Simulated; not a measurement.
# Optical spectrum of GaS (model structure), level by level

How far do the settings move the optical read-outs of GaS (model structure)? The cell was made here by substitution or stacking, whether or not such a phase is known.

Main program and level: unnamed code; DFT, PBE, plane-wave PAW, default files, scalar-relativistic, independent-particle optical response without local fields.

Report form: the programs' logs are mostly left out.

**1. Set-up**

The cell holds 4 atoms: 2 Ga and 2 S. Cell: a = 6.120 Å, b = 3.533 Å, c = 32.819 Å, α = 90.0°, β = 90.0°, γ = 30.0°. All Se replaced by S in a single layer of GaSe. Vacuum lies along c. The height across the vacuum is the one that the program set for its solve, not the one typed.

As a file:

```cif
data_structure
_symmetry_space_group_name_H-M 'P 1'
_symmetry_Int_Tables_number 1
_cell_length_a 6.1198
_cell_length_b 3.5333
_cell_length_c 32.8186
_cell_angle_alpha 90.000
_cell_angle_beta 90.000
_cell_angle_gamma 30.000
_cell_volume 354.81
loop_
_atom_site_label
_atom_site_type_symbol
_atom_site_fract_x
_atom_site_fract_y
_atom_site_fract_z
_atom_site_occupancy
Ga1 Ga 0.66667 0.00000 0.28309 1
Ga2 Ga 0.66667 0.00000 0.34996 1
S3 S 0.00000 0.00000 0.24782 1
S4 S 0.00000 0.00000 0.38522 1
```

**2. Relaxation**

Spectra hang on bond lengths, so the cell is first brought to its minimum.

This step: DFT, PBE, plane-wave PAW, default files, scalar-relativistic, relaxation.

input.yaml

```yaml
crystal:
  lattice:
    - [6.11977209, 0.0, 0.0]
    - [3.05988605, 1.76662603, 0.0]
    - [0.0, 0.0, 20.7757]
  atoms:
    - { symbol: Ga, position: [0.66666667, 0.0, 0.44718543] }
    - { symbol: Ga, position: [0.66666667, 0.0, 0.55281457] }
    - { symbol: S, position: [0.0, 0.0, 0.39147689] }
    - { symbol: S, position: [0.0, 0.0, 0.60852311] }
  periodic: [true, true, false]
kpoints:
  mp_grid: { grid: [15, 15, 1] }
scf:
  occupations: { method: fermi_dirac, width: 0.05 }
hamiltonian:
  xc: pbe
  pseudopotentials: { kind: paw }
output:
  forces: true
  stress: true
relax:
  f_tol: 0.02
  max_steps: 50
  cell: {}
```

Launch:

```
$ dft run input.yaml --threads 4 --pin off --max-ram 8192MiB --backend cpu --events-out ev --progress --plain --runs-dir out
```

Elapsed: 25 s, on 4 threads of Arm Neoverse V2, shared host; peak memory 0.76 GiB; 97 s of CPU time.

With the open boundary the program solves in a cell lengthened to 32.8 Å along the normal; volumes below are of that cell.

Step by step:

```csv
step,energy less that of the first step (eV),largest force component (eV/Å),volume (Å³)
1,0.0000,3.0486,354.81
2,-0.3401,0.8108,370.66
3,-0.3842,0.3136,373.33
4,-0.3892,0.1260,374.35
5,-0.3900,0.0011,374.29
6*,-0.3909,0.0009,374.29
```

Relaxation steps marked * repeat the geometry before them on a plane-wave basis chosen anew for their cell, so energy and pressure can jump there.

The run keeps the 12 symmetry operations that it works with, so distortions that break them were not tested.

```csv
cell as run,before,after,change
a (Å),6.120,6.285,+2.7 %
b (Å),3.533,3.629,+2.7 %
```

The atoms that moved most (Å, along periodic axes as changes of fractional coordinates times the final cell, across vacuum about the mean position):

```csv
atom,dx,dy,dz,length
Ga1,0.000,0.000,-0.138,0.138
Ga2,0.000,0.000,0.138,0.138
S4,0.000,0.000,0.064,0.064
S3,0.000,0.000,-0.064,0.064
```

Final coordinates:

```cif
data_structure
_symmetry_space_group_name_H-M 'P 1'
_symmetry_Int_Tables_number 1
_cell_length_a 6.2855
_cell_length_b 3.6289
_cell_length_c 32.8186
_cell_angle_alpha 90.000
_cell_angle_beta 90.000
_cell_angle_gamma 30.000
_cell_volume 374.29
loop_
_atom_site_label
_atom_site_type_symbol
_atom_site_fract_x
_atom_site_fract_y
_atom_site_fract_z
_atom_site_occupancy
Ga1 Ga 0.66667 0.00000 0.27887 1
Ga2 Ga 0.66667 0.00000 0.35417 1
S3 S 0.00000 0.00000 0.24586 1
S4 S 0.00000 0.00000 0.38719 1
```

The relaxation ends with a largest force component of 8.7e-4 eV/Å.

**3. Spectrum**

With the density converged, the vertical transitions are summed over the zone.

This step: DFT, PBE, plane-wave PAW, default files, scalar-relativistic, independent-particle optical response without local fields.

input.yaml

```yaml
crystal:
  lattice:
    - [6.2854612268, -8.9e-09, 0.0]
    - [3.142730616, 1.8144563612, 0.0]
    - [0.0, 0.0, 19.64]
  atoms:
    - { symbol: Ga, position: [0.6666666667, 0.0, 0.4370866701] }
    - { symbol: Ga, position: [0.6666666667, 0.0, 0.5629133299] }
    - { symbol: S, position: [0.0, 0.0, 0.3819234799] }
    - { symbol: S, position: [0.0, 0.0, 0.6180765201] }
kpoints:
  mp_grid: { grid: [14, 14, 1] }
scf:
  occupations: { method: fixed }
hamiltonian:
  xc: pbe
  pseudopotentials: { kind: paw }
output:
  optics:
    e_range: [0, 10]
    de: 0.05
    sigma: 0.1
    nscf_kmesh: { grid: [27, 27, 1] }
    bands: { spectra_wanted_up_to: 10 }
```

Run time: 44 s. Hardware: 4 threads; peak memory 1.5 GiB; 2.9 min of CPU time.

Numbers from this step:

```
static polarisability along x                         : 3.999 Å
onset (0.5 % absorbance, or the direct gap if higher) : 3.051 eV
strongest absorbance peak                             : 4.811 eV
peak absorbance                                       : 31.40 %
least direct gap on the mesh                          : 2.472 eV
bands summed                                          : 44
spectra valid up to                                   : 14.42 eV
program's estimate of the k-sum error in Im epsilon   : 0.86 %
electrons in the f-sum                                : 16.46
```

Absorbance of the free sheet, E ∥ x or y against photon energy; read off at these points:

photon energy (eV), absorbance of the free sheet, E ∥ x or y (%) and a bar:
```
    2.750        0.0 
    3.000        0.1 
    3.250        5.5 #####
    3.500        6.3 ######
    3.750        7.6 #######
    4.000       12.5 ############
    4.050       13.6 #############
    4.250        4.7 ####
    4.500        9.4 #########
    4.750       30.9 ##############################
    4.800       31.4 ##############################
    5.000       28.0 ###########################
    5.250       27.5 ##########################
    5.500       21.1 ####################
    5.750       18.1 #################
    6.000       16.5 ################
    6.250       15.6 ###############
    6.500       14.3 ##############
    6.750       16.1 ###############
    7.000       20.0 ###################
    7.050       20.2 ###################
    7.250       19.6 ###################
    7.500       17.9 #################
    7.750       14.4 ##############
    8.000       12.0 ############
    8.250        9.8 #########
    8.500        9.6 #########
    8.750        9.6 #########
    9.000        9.6 #########
    9.250        7.9 ########
    9.500        7.3 #######
    9.750        5.7 #####
   10.000        7.3 #######
```

**4. Sum at the mesh points, 25×25×1**

Without k·p interpolation the sum runs over the mesh points alone, as most programs do it; it is cheaper and noisier.

Edit input.yaml of step 3 so:

```diff
@@ -22,3 +22,4 @@
     sigma: 0.1
-    nscf_kmesh: { grid: [27, 27, 1] }
+    nscf_kmesh: { grid: [25, 25, 1] }
+    kdotp_interpolation: "off"
     bands: { spectra_wanted_up_to: 10 }
```

The job ended after 27 s (4 threads; peak memory 1.1 GiB; 1.7 min of CPU time).

This step gave:

```
spectra valid up to : 14.48 eV
```

The sum runs over mesh points 0.14 Å⁻¹ apart with no interpolation, so peaks are partly noise of the mesh and static values carry its error.

The absorbance of the free sheet has structure finer than the step of the table below, so its rows give means over 0.25 eV, whole bins alone (the curve runs from 0 to 10 eV). Peaks (eV: height): base run 4.050: 13.6, 4.800: 31.4, 7.050: 20.2; sum at the mesh points, 25×25×1 4.050: 13.9, 4.800: 33.4, 5.150: 30.4, 7.100: 21.6.

The runs together. The absorbance of the free sheet by photon energy; means over each step:

```csv
photon energy (eV),base run (%),"sum at the mesh points, 25×25×1 (%)"
2.75,9.6e-5,1.1e-4
3.00,0.474,0.495
3.25,4.92,4.88
3.50,6.36,6.50
3.75,7.75,7.38
4.00,11.8,12.3
4.25,6.27,6.10
4.50,11.4,11.2
4.75,29.5,30.1
5.00,28.7,27.6
5.25,27.2,28.0
5.50,21.4,20.3
5.75,18.4,19.6
6.00,16.8,16.0
6.25,15.2,15.5
6.50,14.4,14.1
6.75,16.5,16.8
7.00,19.7,19.5
7.25,19.5,19.5
7.50,17.7,17.7
7.75,14.6,14.7
8.00,12.1,11.8
8.25,9.90,10.4
8.50,9.70,9.54
8.75,9.69,9.47
9.00,9.43,9.66
9.25,8.00,7.76
9.50,7.00,7.11
9.75,5.78,5.83
```

The static polarisability stays at 4.00 Å and the least direct gap stays at 2.47 eV, in 61 % of the base run's time.

**5. Functional PBEsol**

Another local or semilocal functional on the same cell shows how much of the result is the choice of functional.

This step: DFT, PBEsol, plane-wave PAW, default files, scalar-relativistic, independent-particle optical response without local fields.

Edit input.yaml of step 4 so:

```diff
@@ -15,3 +15,3 @@
 hamiltonian:
-  xc: pbe
+  xc: pbesol
   pseudopotentials: { kind: paw }
@@ -22,4 +22,3 @@
     sigma: 0.1
-    nscf_kmesh: { grid: [25, 25, 1] }
-    kdotp_interpolation: "off"
+    nscf_kmesh: { grid: [27, 27, 1] }
     bands: { spectra_wanted_up_to: 10 }
```

It took 45 s on 4 threads; peak memory 1.5 GiB.

Read-outs, printed or worked out from the files:

| Property | Result |
| --- | --- |
| static polarisability along x | 4.136 Å |
| onset (0.5 % absorbance, or the direct gap if higher) | 2.959 eV |
| strongest absorbance peak | 4.765 eV |
| peak absorbance | 31.35 % |
| least direct gap on the mesh | 2.402 eV |
| spectra valid up to | 14.40 eV |
| program's estimate of the k-sum error in Im epsilon | 0.88 % |
| electrons in the f-sum | 16.49 |

The absorbance of the free sheet has structure finer than the step of the table below, so its rows give means over 0.25 eV, whole bins alone (the curve runs from 0 to 10 eV). Peaks (eV: height): base run 4.050: 13.6, 4.800: 31.4, 7.050: 20.2; functional PBEsol 4.000: 13.8, 4.750: 31.3, 6.900: 21.3.

The runs together. Absorbance of the free sheet against photon energy; means over each step:

```csv
photon energy (eV),base run (%),functional PBEsol (%)
2.50,0,0
2.75,9.6e-5,0.00595
3.00,0.474,1.62
3.25,4.92,5.78
3.50,6.36,6.51
3.75,7.75,8.65
4.00,11.8,11.9
4.25,6.27,5.42
4.50,11.4,17.5
4.75,29.5,30.5
5.00,28.7,28.4
5.25,27.2,25.9
5.50,21.4,20.5
5.75,18.4,18.5
6.00,16.8,16.4
6.25,15.2,14.8
6.50,14.4,15.2
6.75,16.5,17.5
7.00,19.7,20.4
7.25,19.5,18.9
7.50,17.7,16.4
7.75,14.6,14.1
8.00,12.1,11.2
8.25,9.90,9.39
8.50,9.70,9.34
8.75,9.69,9.43
9.00,9.43,9.14
9.25,8.00,7.69
9.50,7.00,6.79
9.75,5.78,5.79
```

The static polarisability goes from 4.00 to 4.14 Å, the least direct gap goes from 2.47 to 2.40 eV, the onset goes from 3.05 to 2.96 eV and the strongest peak goes from 4.81 to 4.77 eV, at about the same cost.

**6. Cost and result**

Times are for 4 threads of Arm Neoverse V2, shared host. The runs compared:

```csv
no.,run,static polarisability along x (Å),least direct gap on the mesh (eV),time,memory (GiB)
1,spectrum,3.999,2.472,44 s,1.5
2,"sum at the mesh points, 25×25×1 (k not converged)",3.999,2.472,27 s,1.1
3,functional PBEsol,4.136,2.402,45 s,1.5
```

**7. Summary of results**

```
static polarisability along x                         : 4.00 Å
onset (0.5 % absorbance, or the direct gap if higher) : 3.05 eV
strongest absorbance peak                             : 4.81 eV
peak absorbance                                       : 31.4 %
```

**Reading.** The static polarisability moves most in “functional PBEsol” (+3 %). It changes by under 1 % in “sum at the mesh points, 25×25×1”. The absorbance passes 0.5 % only at 3.05 eV, 0.58 eV above the least direct gap: the lowest transitions are weak or forbidden for this polarisation, or few states take part. Across the runs of step 6 the static polarisability along x runs from 4.00 Å (spectrum) to 4.14 Å (functional PBEsol), while the wall time spans a factor of 1.7. Excitons and phonon-assisted transitions are missing, and so are local fields; PBE gaps are as a rule too small, which pulls the onset down and the polarisability up. In the base run ε includes the program's bounded estimate of what the bands above those summed add. In the base run the cell is 19.6 Å high, and the in-plane polarisability is (ε − 1) times that height over 4π; a run in another cell uses its own height. Besides steps told in other documents, this task had 1 step that the program refused or didn't finish; those not told in a step above aren't shown.

[Logs are printed without paths, hosts, clocks, repeated set-up lines and the standing remarks that a program may print on its own settings, such as how far it seeks lower states.]

[Hosts, paths, dates, database ids (printed as entryN), source tags and the programs' standing remarks are cut or masked in the printed files.]
